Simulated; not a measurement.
# Optical response of a layer of MoS2

Aim: how much light one layer of MoS2 absorbs, and at which energies.

Program: an electronic-structure code. Level of theory: DFT, PBE, plane-wave PAW, default files, scalar-relativistic, independent-particle optical response without local fields. Results are calculated unless marked as measured.

## 1. Starting point

The cell holds 3 atoms: 1 Mo and 2 S. Its edges and angles: a = 3.160 Å, b = 3.160 Å, c = 29.962 Å, α = 90.0°, β = 90.0°, γ = 60.0°. It derives from MoS2. One layer cut from layered MoS2. Vacuum lies along c. The height across the vacuum is the one that the program set for its solve, not the one typed.

## 2. Relaxation

The structure was built or cut out here, so it is relaxed before any spectrum is computed.

This step: DFT, PBE, plane-wave PAW, default files, scalar-relativistic, relaxation.

File input.yaml:

```yaml
crystal:
  lattice:
    - [3.16, 0.0, 0.0]
    - [1.58, 2.73664028, 0.0]
    - [0.0, 0.0, 19.08115]
  atoms:
    - { symbol: Mo, position: [0.66666667, 0.66666667, 0.50016115] }
    - { symbol: S, position: [0.0, 0.0, 0.41926194] }
    - { symbol: S, position: [0.0, 0.0, 0.58073806] }
  periodic: [true, true, false]
kpoints:
  mp_grid: { grid: [8, 8, 1] }
scf:
  occupations: { method: fermi_dirac, width: 0.05 }
hamiltonian:
  xc: pbe
  pseudopotentials: { kind: paw }
output:
  forces: true
  stress: true
relax:
  f_tol: 0.02
  max_steps: 50
  cell: {}
```

The run is started by

```console
> dft run input.yaml --threads 4 --pin off --max-ram 8192MiB --backend cpu --events-out ev --progress --plain --runs-dir out
```

Numbers of over 12 decimals in the logs are rounded to 6 here.

Log:

```text
Warning: crystal.periodic: the lattice vector that does not repeat stood 0.000° off the slab's normal, 19.081 Å along it as the deck builds it. The run solves the slab on a vector along the normal, 29.962 Å long, with every atom where it was (on the deck's vector they left 16.00 Å outside them, and the widest stretch free of ions among them is 1.54 Å). A fractional position that the run reports is one of the run's ce [...]
crystal.periodic: the lattice vector that does not repeat stood 0.000° off the slab's normal, 19.081 Å along it as the deck builds it. The run solves the slab on a vector along the normal, 29.962 Å long, with every atom where it was (on the deck's vector they left 16.00 Å outside them, and the widest stretch free of ions among them is 1.54 Å). A fractional position that the run reports is one of the run's cell, which [...]
Engine: dft, x86_64-unknown-linux-gnu
Pseudopotentials: kind: paw
Pseudopotential: Mo, paw, valence charge 14, recommended cutoff 420 eV (normal), Mo.paw
Pseudopotential: S, paw, valence charge 6, recommended cutoff 420 eV (normal), S.paw
Functional definition: PBE
  parameter kappa = 0.804
  parameter beta = 0.066725
  exchange = pbe_x(kappa = kappa, mu = beta*pi^2/3)
  correlation = pbe_c(beta = beta)
Crystal: 3 atoms, lattice volume = 259.107 Å³
Basis set: ecut = 420 eV, 4997 PW (Γ), exchange–correlation on 48×48×432 points (8 copies of the dense FFT grid, shifted against one another)
Bands: 17, of which v1, the nominal top of the filled ones, is band 13 counted from 1 (12 counted from 0)
Symmetry: 6 space group operations
Space group: P3m1 (ITA 156), of the structure as read, at distance tolerance 6.4e-5 Å
k-points: 10 of 64 (time reversal used)
Non-local potential: Mo, projectors of the file, l = 0: 3, l = 1: 2, l = 2: 2, l = 3: 1
Non-local potential: S, projectors of the file, l = 0: 2, l = 1: 2, l = 2: 2
PAW form: soft (Blöchl's): semilocal exchange-correlation on the pseudo side does not see the compensation charge
PAW one-centre angular grid: Mo, 590 points (default); XC on 64 Gauss nodes
PAW one-centre angular grid: S, 110 points (default); XC on 64 Gauss nodes
Initial density: superposition of atomic densities (neutral atoms: chi_scale 0, normalization atom), corrected by the library's trained network
Initial wavefunctions: pseudopotential atomic-orbital guess
Functional: x = pbe(κ = 0.804, μ = 0.219515), c = pbe(β = 0.066725)
SCF iter   1: F=—  HF=-6762.783549 eV  |F-HF|=—  |Δ(HF+E_count)|=         —  Δρ=2.57e-3  dr2=7.86e-3  ethr=1.77e-3  ⟨swp⟩=14.5  Hψ=1714  notcnv=0
preconditioner: auto → none  [insulator: Δε(μ)=1.825 eV  Ē_g=8.194 eV  σ=0.050 eV  W_gap=1.00  n_scr=16 (ndim 8)  ℏωp=9.8 eV  f_vac=0.766  D(μ)=0.00/eV (n_scr^D=0)  ε∞_Penn≈2.4]
SCF iter   2: F=—  HF=-6762.792382 eV  |F-HF|=—  |Δ(HF+E_count)|=   8.83e-3  Δρ=2.05e-3  dr2=2.17e-2  ethr=3.02e-5  ⟨swp⟩=3.6  Hψ=551  notcnv=0
SCF iter   3: F=—  HF=-6762.791212 eV  |F-HF|=—  |Δ(HF+E_count)|=   1.17e-3  Δρ=1.24e-3  dr2=5.07e-3  ethr=3.02e-5  ⟨swp⟩=3.0  Hψ=366  notcnv=0
SCF iter   4: F=—  HF=-6762.792476 eV  |F-HF|=—  |Δ(HF+E_count)|=   1.26e-3  Δρ=4.94e-4  dr2=2.69e-3  ethr=1.95e-5  ⟨swp⟩=2.5  Hψ=235  notcnv=0
SCF iter   5: F=—  HF=-6762.792414 eV  |F-HF|=—  |Δ(HF+E_count)|=   6.23e-5  Δρ=1.33e-4  dr2=2.82e-5  ethr=1.03e-5  ⟨swp⟩=2.5  Hψ=232  notcnv=0
SCF iter   6: F=—  HF=-6762.792441 eV  |F-HF|=—  |Δ(HF+E_count)|=   2.73e-5  Δρ=5.65e-5  dr2=4.93e-6  ethr=1.08e-7  ⟨swp⟩=4.2  Hψ=431  notcnv=0
SCF iter   7: F=—  HF=-6762.792444 eV  |F-HF|=—  |Δ(HF+E_count)|=   2.50e-6  Δρ=1.04e-5  dr2=3.87e-7  ethr=1.90e-8  ⟨swp⟩=3.4  Hψ=351  notcnv=0
SCF iter   8: F=-6762.792444 eV  HF=-6762.792444 eV  |F-HF|=1.50e-7  |Δ(HF+E_count)|=   2.55e-7  Δρ=3.47e-6  dr2=1.60e-8  ethr=3.85e-10  ⟨swp⟩=7.8  Hψ=889  notcnv=0
SCF 1 converged in 8 iterations: F = -6762.792444 eV  dr2 = 1.60e-8
  greatest PAW one-centre occupation: 0.998 electrons in one spin orbital (limit 2), on the Mo atom at site 0 (counted from 0), in its partial waves of l = 0
relax step   1: F+E_penalty+E_count = -6762.79244425 eV  Δ(F+E_penalty+E_count) = +0.000e0 eV  max|allowed force component| = 6.409e-1 eV/Å  Δτ_max = 0.0000 Å  P = +2.498 N/m  Ω = 259.107 Å³  fix = [c, alpha, beta]  reactions: c +0.000 N/m  (8 SCF iters, dr2 threshold 1.00e-7 eV, accepted)
Crystal: 3 atoms, lattice volume = 261.956 Å³
Basis set: ecut = 420 eV, 5129 PW (Γ), exchange–correlation on 48×48×432 points (8 copies of the dense FFT grid, shifted against one another)
Initial density: handed on by an earlier stage of this run
Initial wavefunctions: those handed on with the density
iter 1 solved again at ethr=4.34e-5 eV; its pass at ethr=3.10e-3 eV (dr2=1.13e-2 eV) is discarded
SCF iter   1: F=—  HF=-6762.815723 eV  |F-HF|=—  |Δ(HF+E_count)|=         —  Δρ=1.42e-3  dr2=1.08e-2  ethr=4.34e-5  ⟨swp⟩=2.2  Hψ=1515  notcnv=0
preconditioner: auto → none  [insulator: Δε(μ)=1.957 eV  Ē_g=8.021 eV  σ=0.050 eV  W_gap=1.00  n_scr=16 (ndim 8)  ℏωp=9.7 eV  f_vac=0.765  D(μ)=0.00/eV (n_scr^D=0)  ε∞_Penn≈2.5]
SCF iter   2: F=—  HF=-6762.820815 eV  |F-HF|=—  |Δ(HF+E_count)|=   5.09e-3  Δρ=2.39e-3  dr2=5.04e-2  ethr=4.14e-5  ⟨swp⟩=3.0  Hψ=399  notcnv=0  recentre
SCF iter   3: F=—  HF=-6762.814246 eV  |F-HF|=—  |Δ(HF+E_count)|=   6.57e-3  Δρ=7.22e-4  dr2=2.00e-3  ethr=4.14e-5  ⟨swp⟩=3.2  Hψ=382  notcnv=0
SCF iter   4: F=—  HF=-6762.814544 eV  |F-HF|=—  |Δ(HF+E_count)|=   2.99e-4  Δρ=4.80e-4  dr2=6.34e-3  ethr=7.69e-6  ⟨swp⟩=2.7  Hψ=348  notcnv=0  recentre
SCF iter   5: F=—  HF=-6762.813992 eV  |F-HF|=—  |Δ(HF+E_count)|=   5.52e-4  Δρ=2.09e-4  dr2=6.90e-5  ethr=7.69e-6  ⟨swp⟩=2.5  Hψ=224  notcnv=0
SCF iter   6: F=—  HF=-6762.813976 eV  |F-HF|=—  |Δ(HF+E_count)|=   1.60e-5  Δρ=7.83e-5  dr2=8.56e-6  ethr=2.65e-7  ⟨swp⟩=3.8  Hψ=388  notcnv=0
SCF iter   7: F=—  HF=-6762.813977 eV  |F-HF|=—  |Δ(HF+E_count)|=   7.32e-7  Δρ=3.11e-5  dr2=1.29e-6  ethr=3.29e-8  ⟨swp⟩=2.5  Hψ=286  notcnv=0
SCF iter   8: F=-6762.813977 eV  HF=-6762.813977 eV  |F-HF|=7.07e-8  |Δ(HF+E_count)|=   1.03e-7  Δρ=6.37e-6  dr2=1.07e-7  ethr=1.15e-9  ⟨swp⟩=7.5  Hψ=860  notcnv=0
SCF 2 converged in 8 iterations: F = -6762.813977 eV  dr2 = 1.07e-7
relax step   2: F+E_penalty+E_count = -6762.81397713 eV  Δ(F+E_penalty+E_count) = -2.153e-2 eV  max|allowed force component| = 1.581e-1 eV/Å  Δτ_max = 0.0340 Å  P = +0.086 N/m  Ω = 261.956 Å³  energy of the carried Pulay correction = -6.585e-5 eV  fix = [c, alpha, beta]  reactions: c +0.000 N/m  (8 SCF iters, dr2 threshold 3.00e-7 eV, accepted)
Crystal: 3 atoms, lattice volume = 263.815 Å³
Basis set: ecut = 420 eV, 5225 PW (Γ), exchange–correlation on 48×48×432 points (8 copies of the dense FFT grid, shifted against one another)
iter 1 solved again at ethr=2.35e-6 eV; its pass at ethr=3.10e-3 eV (dr2=6.12e-4 eV) is discarded
SCF iter   1: F=—  HF=-6762.815714 eV  |F-HF|=—  |Δ(HF+E_count)|=         —  Δρ=4.77e-4  dr2=5.77e-4  ethr=2.35e-6  ⟨swp⟩=4.7  Hψ=1686  notcnv=0
preconditioner: auto → none  [insulator: Δε(μ)=1.806 eV  Ē_g=8.008 eV  σ=0.050 eV  W_gap=1.00  n_scr=16 (ndim 8)  ℏωp=9.7 eV  f_vac=0.767  D(μ)=0.00/eV (n_scr^D=0)  ε∞_Penn≈2.5]
SCF iter   2: F=—  HF=-6762.815617 eV  |F-HF|=—  |Δ(HF+E_count)|=   9.66e-5  Δρ=2.77e-4  dr2=3.45e-4  ethr=2.22e-6  ⟨swp⟩=3.1  Hψ=339  notcnv=0
SCF iter   3: F=—  HF=-6762.815648 eV  |F-HF|=—  |Δ(HF+E_count)|=   3.09e-5  Δρ=2.85e-4  dr2=6.02e-4  ethr=1.33e-6  ⟨swp⟩=2.8  Hψ=306  notcnv=0
SCF iter   4: F=—  HF=-6762.815569 eV  |F-HF|=—  |Δ(HF+E_count)|=   7.93e-5  Δρ=8.07e-5  dr2=1.70e-5  ethr=1.33e-6  ⟨swp⟩=3.0  Hψ=269  notcnv=0
SCF iter   5: F=—  HF=-6762.815568 eV  |F-HF|=—  |Δ(HF+E_count)|=   3.88e-7  Δρ=7.03e-5  dr2=1.41e-4  ethr=6.54e-8  ⟨swp⟩=3.8  Hψ=394  notcnv=0
SCF iter   6: F=—  HF=-6762.815556 eV  |F-HF|=—  |Δ(HF+E_count)|=   1.24e-5  Δρ=1.40e-5  dr2=3.48e-7  ethr=6.54e-8  ⟨swp⟩=2.4  Hψ=242  notcnv=0
SCF iter   7: F=-6762.815556 eV  HF=-6762.815556 eV  |F-HF|=1.06e-7  |Δ(HF+E_count)|=   7.76e-8  Δρ=5.50e-6  dr2=1.19e-7  ethr=1.15e-9  ⟨swp⟩=7.7  Hψ=859  notcnv=0
SCF 3 converged in 7 iterations: F = -6762.815556 eV  dr2 = 1.19e-7
relax step   3: F+E_penalty+E_count = -6762.81555598 eV  Δ(F+E_penalty+E_count) = -1.579e-3 eV  max|allowed force component| = 1.363e-2 eV/Å  Δτ_max = 0.0127 Å  P = -0.179 N/m  Ω = 263.815 Å³  energy of the carried Pulay correction = -1.084e-4 eV  fix = [c, alpha, beta]  reactions: c -0.000 N/m  (7 SCF iters, dr2 threshold 3.00e-7 eV, accepted)
[...]
relax step   4: F+E_penalty+E_count = -6762.81571274 eV  Δ(F+E_penalty+E_count) = -1.568e-4 eV  max|allowed force component| = 1.048e-3 eV/Å  Δτ_max = 0.0020 Å  P = -0.005 N/m  Ω = 263.181 Å³  energy of the carried Pulay correction = -9.396e-5 eV  fix = [c, alpha, beta]  reactions: c -0.000 N/m  (7 SCF iters, dr2 threshold 4.70e-8 eV, accepted)
Initial wavefunctions: pseudopotential atomic-orbital guess (no wavefunctions were taken with the density)
iter 1 solved again at ethr=1.49e-7 eV; its pass at ethr=3.10e-3 eV (dr2=3.87e-5 eV) is discarded
SCF iter   1: F=—  HF=-6762.815524 eV  |F-HF|=—  |Δ(HF+E_count)|=         —  Δρ=3.14e-5  dr2=1.26e-7  ethr=1.49e-7  ⟨swp⟩=6.6  Hψ=2584  notcnv=0
preconditioner: auto → none  [insulator: Δε(μ)=1.835 eV  Ē_g=8.020 eV  σ=0.050 eV  W_gap=1.00  n_scr=16 (ndim 8)  ℏωp=9.7 eV  f_vac=0.766  D(μ)=0.00/eV (n_scr^D=0)  ε∞_Penn≈2.5]
SCF iter   2: F=—  HF=-6762.815694 eV  |F-HF|=—  |Δ(HF+E_count)|=   1.70e-4  Δρ=1.62e-5  dr2=5.43e-7  ethr=4.84e-10  ⟨swp⟩=4.5  Hψ=471  notcnv=0
SCF iter   3: F=—  HF=-6762.815727 eV  |F-HF|=—  |Δ(HF+E_count)|=   3.28e-5  Δρ=1.33e-5  dr2=1.00e-6  ethr=4.84e-10  ⟨swp⟩=3.9  Hψ=348  notcnv=0
SCF iter   4: F=—  HF=-6762.815796 eV  |F-HF|=—  |Δ(HF+E_count)|=   6.94e-5  Δρ=3.43e-6  dr2=4.49e-8  ethr=4.84e-10  ⟨swp⟩=3.3  Hψ=283  notcnv=0
SCF iter   5: F=—  HF=-6762.815803 eV  |F-HF|=—  |Δ(HF+E_count)|=   6.58e-6  Δρ=1.26e-6  dr2=9.36e-10  ethr=1.73e-10  ⟨swp⟩=2.9  Hψ=271  notcnv=0
SCF iter   6: F=—  HF=-6762.815805 eV  |F-HF|=—  |Δ(HF+E_count)|=   2.29e-6  Δρ=5.22e-7  dr2=3.57e-10  ethr=3.60e-12  ⟨swp⟩=3.8  Hψ=406  notcnv=0
SCF iter   7: F=—  HF=-6762.815806 eV  |F-HF|=—  |Δ(HF+E_count)|=   4.96e-7  Δρ=2.00e-7  dr2=4.96e-11  ethr=1.37e-12  ⟨swp⟩=3.0  Hψ=274  notcnv=0
SCF iter   8: F=-6762.815806 eV  HF=-6762.815806 eV  |F-HF|=3.80e-9  |Δ(HF+E_count)|=   1.63e-7  Δρ=3.36e-8  dr2=2.39e-12  ethr=1.00e-12  ⟨swp⟩=10.5  Hψ=1167  notcnv=0
SCF 5 converged in 8 iterations: F = -6762.815806 eV  dr2 = 2.39e-12
relax step   5: F+E_penalty+E_count = -6762.81580573 eV  Δ(F+E_penalty+E_count) = -9.299e-5 eV  max|allowed force component| = 1.091e-3 eV/Å  Δτ_max = 0.0000 Å  P = -0.006 N/m  Ω = 263.181 Å³  fix = [c, alpha, beta]  reactions: c -0.000 N/m  stress off target by 5.56e-3 N/m on what of the cell is left free  SCF on the basis re-selected at this cell (its energy is not comparable with the rows above)  (8 SCF iters)
basis re-selected at this cell: Δ(F+E_penalty+E_count) = -9.299e-5 eV, ΔP = -0.001 N/m vs the last step (what re-selecting the basis moved, of the pressure what is left beyond the Pulay correction that the steps carried, after the strain that the cell walked since its last selection, with what the two solves' SCF thresholds leave and, on support functions, any second-order correction that the steps lacked; it is no m [...]
SCF converged after 8 iterations
Free energy (F): -6762.815806 eV
Harris-Foulkes:  -6762.815806 eV  (|F-HF|=3.80e-9)
Internal energy: -6762.815806 eV  (E = F + TS)
E sigma→0 (E₀):  -6762.815806 eV
Fermi energy:    -5.056781 eV
--- Per-component energies (eV) ---
  E_band       = -576.065476
  E_kinetic    = 654.891391
  E_local      = -44008.341081  (includes V_loc(G=0)·N_el)
  E_nonlocal   = 199.060619
  E_hartree    = 21567.966416
  E_xc         = -378.033289
  E_vxc        = -404.341697  (∫ρ·V_xc dr)
  E_paw        = -4401.470335  (= ΣΔE_a)
  E_vpaw       = -153.267436  (= ΣTr[D̂ρ^β])
  E_aug_tail   = 0.000043  (compensation charges beyond the density's cutoff)
  E_ewald      = 19603.110431
  E_smearing   = -0.000000  (= −TS)
  E_closure    = -0.000000  (closes the sum)
  Σ components = -6762.815806   (vs F -6762.815806, Δ=0.00e0)
--- Forces (eV/Å), atoms counted from 1 ---
  atom   1  Mo    -0.00000000    -0.00000000     0.00048864
  atom   2  S      0.00000000    -0.00000000     0.00060294
  atom   3  S      0.00000000    -0.00000000    -0.00109113
  max |Σ_I F_I| component: 4.54e-7 eV/Å
--- 2D stress c σ (N/m, compression-positive) ---
       -0.005562       0.000000       0.000000
        0.000000      -0.005562       0.000000
        0.000000       0.000000      -0.000000
  P = ½ c Tr σ = -0.0056 N/m
--- Relaxed structure (4 steps of the walk, 4 accepted, 1 SCFs on fresh bases) ---
  F+E_penalty+E_count = -6762.81580573 eV   max|allowed force component| = 1.091e-3 eV/Å   (the final SCF, on the basis selected at the relaxed cell)
  cell:  # Å, volume = 263.1807 Å³
    - [3.184741, 1.8312009729304023e-18, 0]
    - [1.592370, 2.758067, 0]
    - [0, 0, 29.962300134276]
  atoms:
    - { symbol: Mo, position: [0.666667, 0.666667, 0.318453] }
    - { symbol: S, position: [-4.934324549294138e-17, -4.934324549294136e-17, 0.266297] }
    - { symbol: S, position: [-4.934324549294138e-17, -4.934324549294136e-17, 0.370610] }
```

Wall time 4.5 s (4 threads of Intel Xeon Platinum 8488C (Sapphire Rapids), shared host); peak memory 0.64 GiB; 16 s of CPU time.

With the open boundary the program solves in a cell lengthened to 30.0 Å along the normal; volumes below are of that cell.

Relaxation path:

```csv
step,energy less that of the first step (eV),largest force component (eV/Å),volume (Å³)
1,0.0000,0.6409,259.11
2,-0.0215,0.1581,261.96
3,-0.0231,0.0136,263.81
4,-0.0233,0.0010,263.18
5*,-0.0234,0.0011,263.18
```

Relaxation steps marked * repeat the geometry before them on a plane-wave basis chosen anew for their cell, so energy and pressure can jump there.

The run keeps the 6 symmetry operations that it works with, so distortions that break them were not tested.

```csv
cell as run,before,after,change
a (Å),3.160,3.185,+0.8 %
b (Å),3.160,3.185,+0.8 %
```

The atoms that moved most (Å, along periodic axes as changes of fractional coordinates times the final cell, across vacuum about the mean position):

```csv
atom,dx,dy,dz,length
S3,0.000,0.000,0.023,0.023
S2,0.000,0.000,-0.021,0.021
```

The relaxed structure:

```xyz
3
Lattice="3.1847 0.0000 0.0000 1.5924 2.7581 0.0000 0.0000 0.0000 29.9623" Properties=species:S:1:pos:R:3
Mo    3.1847    1.8387    9.5416
S     0.0000    0.0000    7.9789
S     0.0000    0.0000   11.1043
```

The relaxation ends with a largest force component of 0.0011 eV/Å.

[end of part 1 of 2]

[Logs are printed without paths, hosts, clocks, repeated set-up lines and the standing remarks that a program may print on its own settings, such as how far it seeks lower states.]

[Hosts, paths, dates, database ids (printed as entryN), source tags and the programs' standing remarks are cut or masked in the printed files.]
